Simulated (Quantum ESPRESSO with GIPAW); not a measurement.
# CH6FN: reducing one 1H shielding tensor by hand

A GIPAW calculation (PBEsol, plane-wave PAW, Quantum ESPRESSO with GIPAW in a patched development version; no macroscopic shape term) gives this shielding tensor, in ppm and Cartesian axes, for one H site of CH6FN (atom 6; bound to N, H bond to F at 1.62 Å; site symmetry m):

```
     25.197       12.545       -6.944
     12.545       10.712       -4.009
     -8.172       -4.718        8.050
```

The cell is the R3m form of a database entry, atoms relaxed, static and at 0 K.

Reference lines, from the same functional and files: 1H: δ = (29.71 − σ) / 1.204, zero at TMS, fitted to 11 measured values, from Ca(BH4)2, Ca(OH)2, CsH2PO4, LiBH4, LiH, MgH2, NaH, NaOH and NH4H2PO4, with a scatter of 0.61 ppm r.m.s., with σ taken with the shape term of a sphere (5.5 ppm here). Kinds of site that fitted badly were split off after the misses were seen, so the scatter is that of the points kept.

**Task.** Find the isotropic shielding, the principal values, span and skew, and the reduced anisotropy and asymmetry, and turn them into shifts.

1. The isotropic value is a third of the trace: (25.197 + 10.712 + 8.050) / 3 = 14.65 ppm.

2. Line positions depend to first order on the symmetric part alone, (σ + σᵀ)/2. The antisymmetric part, at most 0.61 ppm here, drops out. Less the isotropic value, the symmetric part is

```
     10.544       12.545       -7.558
     12.545       -3.941       -4.364
     -7.558       -4.364       -6.603
```

3. For this traceless matrix D, let p = tr(D²)/6 = 106.2 and q = det(D)/2 = 1083. With φ = arccos(q / p^(3/2)) / 3 = 2.86°, the eigenvalues are 2√p cos(φ + 120°·m): 20.59, -9.40 and -11.18. So σ11 = 3.47, σ22 = 5.25 and σ33 = 35.24 ppm.

4. Span Ω = σ33 − σ11 = 31.77 ppm. Skew κ = 3(σ_iso − σ22)/Ω = 0.89.

5. In the Haeberlen order, zz is the value farthest from σ_iso (35.24), yy the nearest (5.25). The reduced anisotropy is σ_zz − σ_iso = 20.59 ppm and η = (σ_yy − σ_xx)/(σ_zz − σ_iso) = 0.09.

6. On the shift scale δ = (29.71 − σ − 5.46) / 1.204: δ_iso = 7.97 ppm, δ11 = 17.26, δ22 = 15.79, δ33 = -9.12 ppm. From the shielding alone, a static powder pattern of a rigid site has its edges at δ11 and δ33 and its peak at δ22; dipolar couplings among these abundant spins would blur it. The line's scatter, 0.61 ppm, is the least error to expect on δ_iso. The slope was fitted to isotropic values, so its use on principal values is an assumption. The sphere's term is a rough estimate taken as isotropic; its anisotropy can move the principal values by a few ppm, most in hexagonal and trigonal cells, where this build's susceptibility is unreliable.

Wall times in the study that this comes from, which may hold more runs than are used here (PBEsol, H6CNF, 9 atoms, k-mesh 4×4×4, cutoff 55 Ry), all on 4 MPI ranks of Arm Neoverse V1, shared host:

| program | run | wall time |
| --- | --- | --- |
| Quantum ESPRESSO's pw.x | SCF | 9.8 s |
| Quantum ESPRESSO's gipaw.x | NMR shieldings | 65 s |

Each time is that of one step. Some steps read the files of earlier runs, which need not all be listed here.

[Banner, clock, file and message-heading lines were taken out of the pw.x and gipaw.x logs.]

[Logs are printed without paths, hosts, clocks, repeated set-up lines and the standing remarks that a program may print on its own settings, such as how far it seeks lower states.]

[Hosts, paths, dates, database ids (printed as entryN), source tags and the programs' standing remarks are cut or masked in the printed files.]

[This study's Quantum ESPRESSO runs used a patched development version (8.0dev).]
